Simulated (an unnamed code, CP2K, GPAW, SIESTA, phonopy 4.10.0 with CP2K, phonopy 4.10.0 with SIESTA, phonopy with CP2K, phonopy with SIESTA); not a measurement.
# GaN (P6_3mc): zone-centre modes from displaced atoms, part 2 of 2

Is this structure of GaN (P6_3mc) stable at the zone centre, and do the programs agree?

unnamed code; DFT PBE, scalar-relativistic, plane waves, PAW (first level; the others are named where they enter).

So far, highest optical zone-centre mode (no LO-TO term) (cm⁻¹): step 5 (linear response in the unnamed code, PBE) 656; step 9 (from forces to phonons, CP2K PBE DZVP-MOLOPT-SR-GTH) 668.

The database entry behind the starting cell differs from later determinations by our own check (about 0.3 % short, ideal inner coordinate), so it need not match the best structure at ambient conditions.

### 12. Displaced cells, SIESTA PBE DZP

The input, forces.py:

```python
import os
import numpy as np
from ase.io import read, write
from ase.units import Rydberg
from ase.calculators.siesta import Siesta
from ase.calculators.siesta.parameters import Species
from glob import glob

def calculator(label):
    return Siesta(label='siesta', directory=label, command='mpirun -n 4 siesta < PREFIX.fdf > PREFIX.out', xc='PBE', basis_set='DZP',
                  energy_shift=0.005 * Rydberg, mesh_cutoff=800 * Rydberg, spin='non-polarized', pseudo_path=os.path.abspath('pseudo'), symlink_pseudos=True,
                  species=[Species(symbol=e, basis_set='DZP', pseudopotential=e + '.psml') for e in ['Ga', 'N']],
                  fdf_arguments={'kgrid.MonkhorstPack': ['9 0 0 0.0', '0 9 0 0.0', '0 0 6 0.0'], 'SCF.DM.Tolerance': 1e-6, 'MaxSCFIterations': 200, 'SCF.MustConverge': True,
                                 'ElectronicTemperature': '0.01 eV', 'SCF.Mixer.Weight': 0.2, 'SCF.Mixer.History': 8, 'Diag.ParallelOverK': True,
                                 'Grid.CellSampling': ['0.5 0.5 0.0', '0.5 0.0 0.5', '0.0 0.5 0.5']})

forces = []
for name in sorted(glob('POSCAR-*')):
    atoms = read(name, format='vasp')
    atoms.calc = calculator(name.replace('POSCAR', 'disp'))
    forces.append(atoms.get_forces())
    print(name, 'energy', round(atoms.get_potential_energy(), 6), 'eV  largest force', round(float(abs(forces[-1]).max()), 5), 'eV/A', flush=True)
np.save('forces.npy', np.array(forces))
```

The input, POSCAR:

```
Ga N 
 1.0000000000000000
     3.2183727978933327    0.0000000000000000    0.0000000000000000
    -1.6091863989466664    2.7871926018244269    0.0000000000000000
     0.0000000000000000    0.0000000000000000    5.2431524999999990
 Ga  N  
   2   2
Direct
  0.3333333333333333  0.6666666666666666 -0.0009190000000000
  0.6666666666666666  0.3333333333333333  0.4990810000000000
  0.3333333333333333  0.6666666666666666  0.3759212000000000
  0.6666666666666666  0.3333333333333333  0.8759212000000001
```

The input, displace.py:

```python
import phonopy
from phonopy.interface.calculator import read_crystal_structure, write_supercells_with_displacements

cell, info = read_crystal_structure('POSCAR', interface_mode='vasp')
ph = phonopy.Phonopy(cell, supercell_matrix=[1, 1, 1], primitive_matrix='P')
ph.generate_displacements(distance=0.01)
write_supercells_with_displacements('vasp', ph.supercell, ph.supercells_with_displacements)
ph.save('phonopy_disp.yaml')
print(len(ph.supercells_with_displacements), 'displaced supercells of', len(ph.supercell), 'atoms')
```

Launch:

```bash
python displace.py
python forces.py
```

Numbers from this step:

```yaml
net_force_left_over_by_displaced_cell: 2.30e-4, 3.10e-4, 7.20e-4, 3.40e-4 eV/Å
```

The largest force components lie between 0.14 and 0.18 eV/Å.

### 13. Force constants by phonopy, SIESTA PBE DZP

The input, phonons.py:

```python
import numpy as np
import phonopy

ph = phonopy.load('phonopy_disp.yaml', produce_fc=False, is_nac=False)
f = np.load('forces.npy')
ph.forces = f - f.mean(axis=1, keepdims=True)
ph.produce_force_constants()
ph.symmetrize_force_constants()
ph.run_qpoints([[0, 0, 0]])
print('THz', np.round(ph.qpoints.frequencies[0], 3))
ph.set_irreps([0, 0, 0], degeneracy_tolerance=0.05)
ph.show_irreps()
```

Launch:

```bash
python phonons.py
```

Worked out from the results:

```
highest optical zone-centre mode (no LO-TO term) : 658.6 cm⁻¹
lowest optical zone-centre mode                  : 139.5 cm⁻¹
```

No LO-TO term; unit eigenvectors of the mass-weighted matrix. The modes at Γ (shares of kinetic energy by element, %):

```csv
mode,frequency (cm⁻¹),Ga %,N %
1,0.0,83,17
2,0.0,83,17
3,0.0,83,17
4,139.5,87,13
5,139.5,87,13
6,343.3,100,0
7,519.2,17,83
8,543.4,17,83
9,543.4,17,83
10,549.3,13,87
11,549.3,13,87
12,658.6,0,100
```

The highest optical mode goes from 656.2 cm⁻¹ in the first level to 658.6 cm⁻¹ in the same cell.

### 14. Side by side: unnamed-code PBE and SIESTA PBE DZP

Modes are paired by rank here, not by symmetry.

Worked out from the results:

```
root-mean-square difference : 15.97 cm⁻¹
largest difference          : 24.13 cm⁻¹
```

Mode numbers are those of the first run; the acoustic modes at Γ are left out. Frequencies side by side, by row:

```csv
q (reciprocal lattice),mode,unnamed-code PBE (cm⁻¹),SIESTA PBE DZP (cm⁻¹)
0 0 0,4,136.2,139.5
0 0 0,5,136.2,139.5
0 0 0,6,319.1,343.3
0 0 0,7,501.1,519.2
0 0 0,8,524.2,543.4
0 0 0,9,524.2,543.4
0 0 0,10,531.7,549.3
0 0 0,11,531.7,549.3
0 0 0,12,656.2,658.6
```

The largest difference on the solved modes is 24.1 cm⁻¹, 3.7 % of the first level's highest frequency, between 319 and 343 cm⁻¹ as paired by rank.

### 15. Atoms to rest in the given cell, CP2K GFN1-xTB

The cell is kept, and the atoms are brought to rest at this level, so that the force constants belong to its own geometry. Extended tight binding keeps a minimal basis and fitted matrix elements, to save cost against DFT; its parameters were fitted to molecules.

This step: GFN1-xTB tight binding, periodic (CP2K 2026.2).

The input, relax.py:

```python
import os
import numpy as np
from ase.io import read, write
from ase.calculators.cp2k import CP2K
from ase.constraints import FixSymmetry
from ase.optimize import BFGS

INP = '''&FORCE_EVAL
 &DFT
  &QS
   METHOD xTB
   EPS_DEFAULT 1E-12
   &XTB
    GFN_TYPE 1
    DO_EWALD T
    CHECK_ATOMIC_CHARGES F
   &END
  &END
  &POISSON
   &EWALD
    EWALD_TYPE SPME
    ALPHA 1.0
    GMAX 75
   &END
  &END
  &KPOINTS
   SCHEME MONKHORST-PACK 9 9 6
   GAMMA_CENTERED T
  &END
  &SCF
   EPS_SCF 1E-6
   SCF_GUESS ATOMIC
   ADDED_MOS 8
   &DIAGONALIZATION
   &END
   &MIXING
    METHOD BROYDEN_MIXING
    ALPHA 0.2
    NBUFFER 10
   &END
   &SMEAR
    METHOD FERMI_DIRAC
    ELECTRONIC_TEMPERATURE 300
   &END
  &END
 &END
&END'''

def calculator(label):
    return CP2K(command='mpirun -n 4 cp2k.psmp -s', label=label, xc=None, basis_set=None, basis_set_file=None, potential_file=None,
                pseudo_potential=None, cutoff=None, max_scf=200, poisson_solver=None, stress_tensor=False, print_level='MEDIUM', inp=INP)

atoms = read('POSCAR')
atoms.set_constraint(FixSymmetry(atoms, symprec=1e-3))
atoms.calc = calculator('relax')
opt = BFGS(atoms, trajectory='relax.traj')
if not opt.run(fmax=0.002, steps=80):
    raise RuntimeError('relaxation not converged')
print('cell', atoms.cell.cellpar().round(4), 'volume per atom', round(atoms.get_volume() / len(atoms), 4))
```

The input, POSCAR:

```
Ga N 
 1.0000000000000000
     3.2183728390198172   -0.0000000000288673    0.0000000000000000
    -1.6091864194849090    2.7871926374554410   -0.0000000000000000
     0.0000000000000000    0.0000000000000000    5.2431525377207340
 Ga  N  
   2   2
Direct
  0.3333333333333333  0.6666666666666665 -0.0008644883178010
  0.6666666666666666  0.3333333333333334  0.4991355116821989
  0.3333333333333333  0.6666666666666665  0.3758644883178011
  0.6666666666666666  0.3333333333333334  0.8758644883178011
```

Launch:

```bash
python relax.py
```

Relaxation path:

```csv
step,energy less that of the first step (eV),largest force (eV/Å)
1,0.0000,0.2418
2,-0.0029,0.1714
3,-0.0056,0.0113
4,-0.0056,0.0005
```

The atoms that moved most (Å):

```csv
atom,dx,dy,dz,length
Ga2,0.000,0.000,0.011,0.011
N4,0.000,0.000,-0.011,0.011
N3,0.000,0.000,-0.011,0.011
Ga1,0.000,0.000,0.011,0.011
```

Final coordinates:

```cif
data_structure
_symmetry_space_group_name_H-M 'P 1'
_symmetry_Int_Tables_number 1
_cell_length_a 3.2184
_cell_length_b 3.2184
_cell_length_c 5.2432
_cell_angle_alpha 90.000
_cell_angle_beta 90.000
_cell_angle_gamma 120.000
_cell_volume 47.03
loop_
_atom_site_label
_atom_site_type_symbol
_atom_site_fract_x
_atom_site_fract_y
_atom_site_fract_z
_atom_site_occupancy
Ga1 Ga 0.33333 0.66667 0.00130 1
Ga2 Ga 0.66667 0.33333 0.50130 1
N3 N 0.33333 0.66667 0.37370 1
N4 N 0.66667 0.33333 0.87370 1
```

The free energy falls by 1.4 meV an atom, and the optimiser's largest gradient ends at 4.8e-4 eV/Å.

### 16. Displaced cells, CP2K GFN1-xTB

The input, forces.py:

```python
import os
import numpy as np
from ase.io import read, write
from ase.calculators.cp2k import CP2K
from glob import glob

INP = '''&FORCE_EVAL
 &DFT
  &QS
   METHOD xTB
   EPS_DEFAULT 1E-12
   &XTB
    GFN_TYPE 1
    DO_EWALD T
    CHECK_ATOMIC_CHARGES F
   &END
  &END
  &POISSON
   &EWALD
    EWALD_TYPE SPME
    ALPHA 1.0
    GMAX 75
   &END
  &END
  &KPOINTS
   SCHEME MONKHORST-PACK 9 9 6
   GAMMA_CENTERED T
  &END
  &SCF
   EPS_SCF 1E-6
   SCF_GUESS ATOMIC
   ADDED_MOS 8
   &DIAGONALIZATION
   &END
   &MIXING
    METHOD BROYDEN_MIXING
    ALPHA 0.2
    NBUFFER 10
   &END
   &SMEAR
    METHOD FERMI_DIRAC
    ELECTRONIC_TEMPERATURE 300
   &END
  &END
 &END
&END'''

def calculator(label):
    return CP2K(command='mpirun -n 4 cp2k.psmp -s', label=label, xc=None, basis_set=None, basis_set_file=None, potential_file=None,
                pseudo_potential=None, cutoff=None, max_scf=200, poisson_solver=None, stress_tensor=False, print_level='MEDIUM', inp=INP)

forces = []
for name in sorted(glob('POSCAR-*')):
    atoms = read(name, format='vasp')
    atoms.calc = calculator(name.replace('POSCAR', 'disp'))
    forces.append(atoms.get_forces())
    print(name, 'energy', round(atoms.get_potential_energy(), 6), 'eV  largest force', round(float(abs(forces[-1]).max()), 5), 'eV/A', flush=True)
    atoms.calc.close()
np.save('forces.npy', np.array(forces))
```

The input, POSCAR:

```
Ga N 
 1.0000000000000000
     3.2183727978933327    0.0000000000000000    0.0000000000000000
    -1.6091863989466664    2.7871926018244269    0.0000000000000000
     0.0000000000000000    0.0000000000000000    5.2431524999999990
 Ga  N  
   2   2
Direct
  0.3333333333333333  0.6666666666666666  0.0012987000000000
  0.6666666666666666  0.3333333333333333  0.5012987000000000
  0.3333333333333333  0.6666666666666666  0.3737013000000000
  0.6666666666666666  0.3333333333333333  0.8737013000000000
```

displace.py: that of step 12 with these lines changed.

```diff
@@ -5,3 +5,3 @@
 ph = phonopy.Phonopy(cell, supercell_matrix=[1, 1, 1], primitive_matrix='P')
-ph.generate_displacements(distance=0.01)
+ph.generate_displacements(distance=0.03)
 write_supercells_with_displacements('vasp', ph.supercell, ph.supercells_with_displacements)
```

Launch:

```bash
python displace.py
python forces.py
```

Numbers from this step:

```yaml
net_force_left_over_by_displaced_cell: 0, 0, 0, 0 eV/Å
```

The largest force components lie between 0.31 and 0.42 eV/Å.

### 17. Force constants by phonopy, CP2K GFN1-xTB

phonons.py is that of step 13.

Launch:

```bash
python phonons.py
```

Numbers from this step:

- highest optical zone-centre mode (no LO-TO term): 538.6 cm⁻¹
- lowest optical zone-centre mode: 15.71 cm⁻¹

No LO-TO term; unit eigenvectors of the mass-weighted matrix. Modes at Γ, with each element's share of the kinetic energy:

```csv
mode,frequency (cm⁻¹),Ga %,N %
1,0.0,83,17
2,0.0,83,17
3,0.0,83,17
4,15.7,83,17
5,15.7,83,17
6,260.1,95,5
7,480.5,17,83
8,480.5,17,83
9,492.2,17,83
10,492.2,17,83
11,513.9,17,83
12,538.6,5,95
```

Displacements in mode 5 (15.7 cm⁻¹), the largest set to 1:
```
Ga1  0.51 -0.98  0.00
Ga2 -0.51  0.98  0.00
N3  -0.53  1.00  0.00
N4   0.53 -1.00  0.00
```

Displacements in mode 9 (492.2 cm⁻¹), the largest set to 1:
```
Ga1  0.00 -0.20  0.00
Ga2  0.00 -0.20  0.00
N3   0.00  1.00  0.00
N4   0.00  1.00  0.00
```

The highest optical mode goes from 656 cm⁻¹ in the first level to 539 cm⁻¹ in the same cell, which was relaxed with PBE and not with GFN1-xTB.

### 18. Side by side: unnamed-code PBE and CP2K GFN1-xTB

Numbers from this step:

```yaml
root_mean_square_difference: 75.72 cm⁻¹
largest_difference: 120.5 cm⁻¹
```

Mode numbers are those of the first run; the acoustic modes at Γ are left out. Frequencies side by side, by row:

```csv
q (reciprocal lattice),mode,unnamed-code PBE (cm⁻¹),CP2K GFN1-xTB (cm⁻¹)
0 0 0,4,136.2,15.71
0 0 0,5,136.2,15.71
0 0 0,6,319.1,260.1
0 0 0,7,501.1,480.5
0 0 0,8,524.2,480.5
0 0 0,9,524.2,492.2
0 0 0,10,531.7,492.2
0 0 0,11,531.7,513.9
0 0 0,12,656.2,538.6
```

The largest difference on the solved modes is 120.5 cm⁻¹, 18 % of the first level's highest frequency, between 136 and 16 cm⁻¹ as paired by rank.

### 19. The ladder

Results are set side by side.

Optical modes at the zone centre, no LO-TO term. Levels:

```csv
level,volume (Å³/atom),highest (cm⁻¹),median (cm⁻¹),lowest optical (cm⁻¹),imaginary modes,CPU time (s)
unnamed-code PBE,11.76,656.2,524.2,136.2,0,137.4
CP2K PBE DZVP-MOLOPT-SR-GTH 1200,11.76,667.8,534,131.7,0,-
SIESTA PBE DZP,11.76,658.6,543.4,139.5,0,-
CP2K GFN1-xTB,11.76,538.6,480.5,15.7,0,-
```

The highest mode spans 538.6 to 667.8 cm⁻¹ over the rows.

### 20. Summary of results

```yaml
space_group_after_relaxation: P6_3mc
volume_per_atom: 11.8 Å³
gap_on_the_k_mesh: 1.71 eV
highest_and_lowest_optical_mode_dft_pbe: 656 and 136 cm⁻¹
highest_and_lowest_optical_mode_cp2k_pbe_dzvp_molopt_sr_gth_1200: 668 and 132 cm⁻¹
highest_and_lowest_optical_mode_siesta_pbe_dzp: 659 and 140 cm⁻¹
highest_and_lowest_optical_mode_cp2k_gfn1_xtb: 539 and 16 cm⁻¹
highest_optical_zone_centre_mode_no_lo_to_term_first_level: 656.2 cm⁻¹
```

In words: With unnamed-code PBE the optical modes of GaN at the zone centre run from 136 to 656 cm⁻¹, so it is stable at Γ. Without the LO-TO term the highest polar mode is the transverse one. In the first level's cell, CP2K PBE DZVP-MOLOPT-SR-GTH 1200 misses unnamed-code PBE by 1.4 %, and CP2K GFN1-xTB, the farthest, misses it by 12 % of its highest frequency (root mean square). Of the further levels CP2K PBE DZVP-MOLOPT-SR-GTH 1200 and SIESTA PBE DZP stand closest, 1.6 % apart by the same measure. The unnamed code's log warns that its response is not converged in the k mesh. Where modes are paired by rank, a crossing of modes can hide larger changes than these shares show. No phonons were obtained from GPAW PBE dzp. No row of the table has an imaginary mode at the zone centre; other wavevectors were not solved. No LO-TO term was added to the displaced-cell results, so polar modes near Γ lack their splitting. Fitted and semiempirical models are trusted only near the systems that they were fitted to. These are harmonic frequencies at zero temperature: anharmonic shifts and linewidths and thermal expansion are left out. The unnamed code's log warns that force constants on this k mesh are to be taken as unconverged.

Comparison with the measured values:

| quantity | measured | PBE |
| --- | --- | --- |
| lattice constant a (Å) | 3.189 | 3.218 (+0.9 %) |
| lattice constant c (Å) | 5.186 | 5.243 (+1.1 %) |
| band gap (least gap) (eV) | 3.51 | 1.71 (-1.80 eV) |

Measured values from arxiv:1710.05670 (2017) and arxiv:1708.04036 (2017).

How well it matches: The lattice constant a is off by +0.9 %: fair agreement. The lattice constant c is off by +1.1 %: fair agreement. The band gap is off by -1.80 eV: a clear miss. Local and semilocal functionals usually give gaps below the measured ones. Zero-point and thermal motion shift the measured gap. The grades are ours: good and fair within 0.7 and 1.5 % for the lattice constant a and 0.8 and 2 % for the lattice constant c. For lattice constants the calculation has a static lattice, without zero-point motion or thermal expansion. As a rule both would widen the computed cell, so the excess over experiment is if anything larger than shown. Limits of convergence are named above.

[Host names and launcher messages were left out of these logs when they were recorded.]

[Logs are printed without paths, hosts, clocks, repeated set-up lines and the standing remarks that a program may print on its own settings, such as how far it seeks lower states.]

[Hosts, paths, dates, database ids (printed as entryN), source tags and the programs' standing remarks are cut or masked in the printed files.]
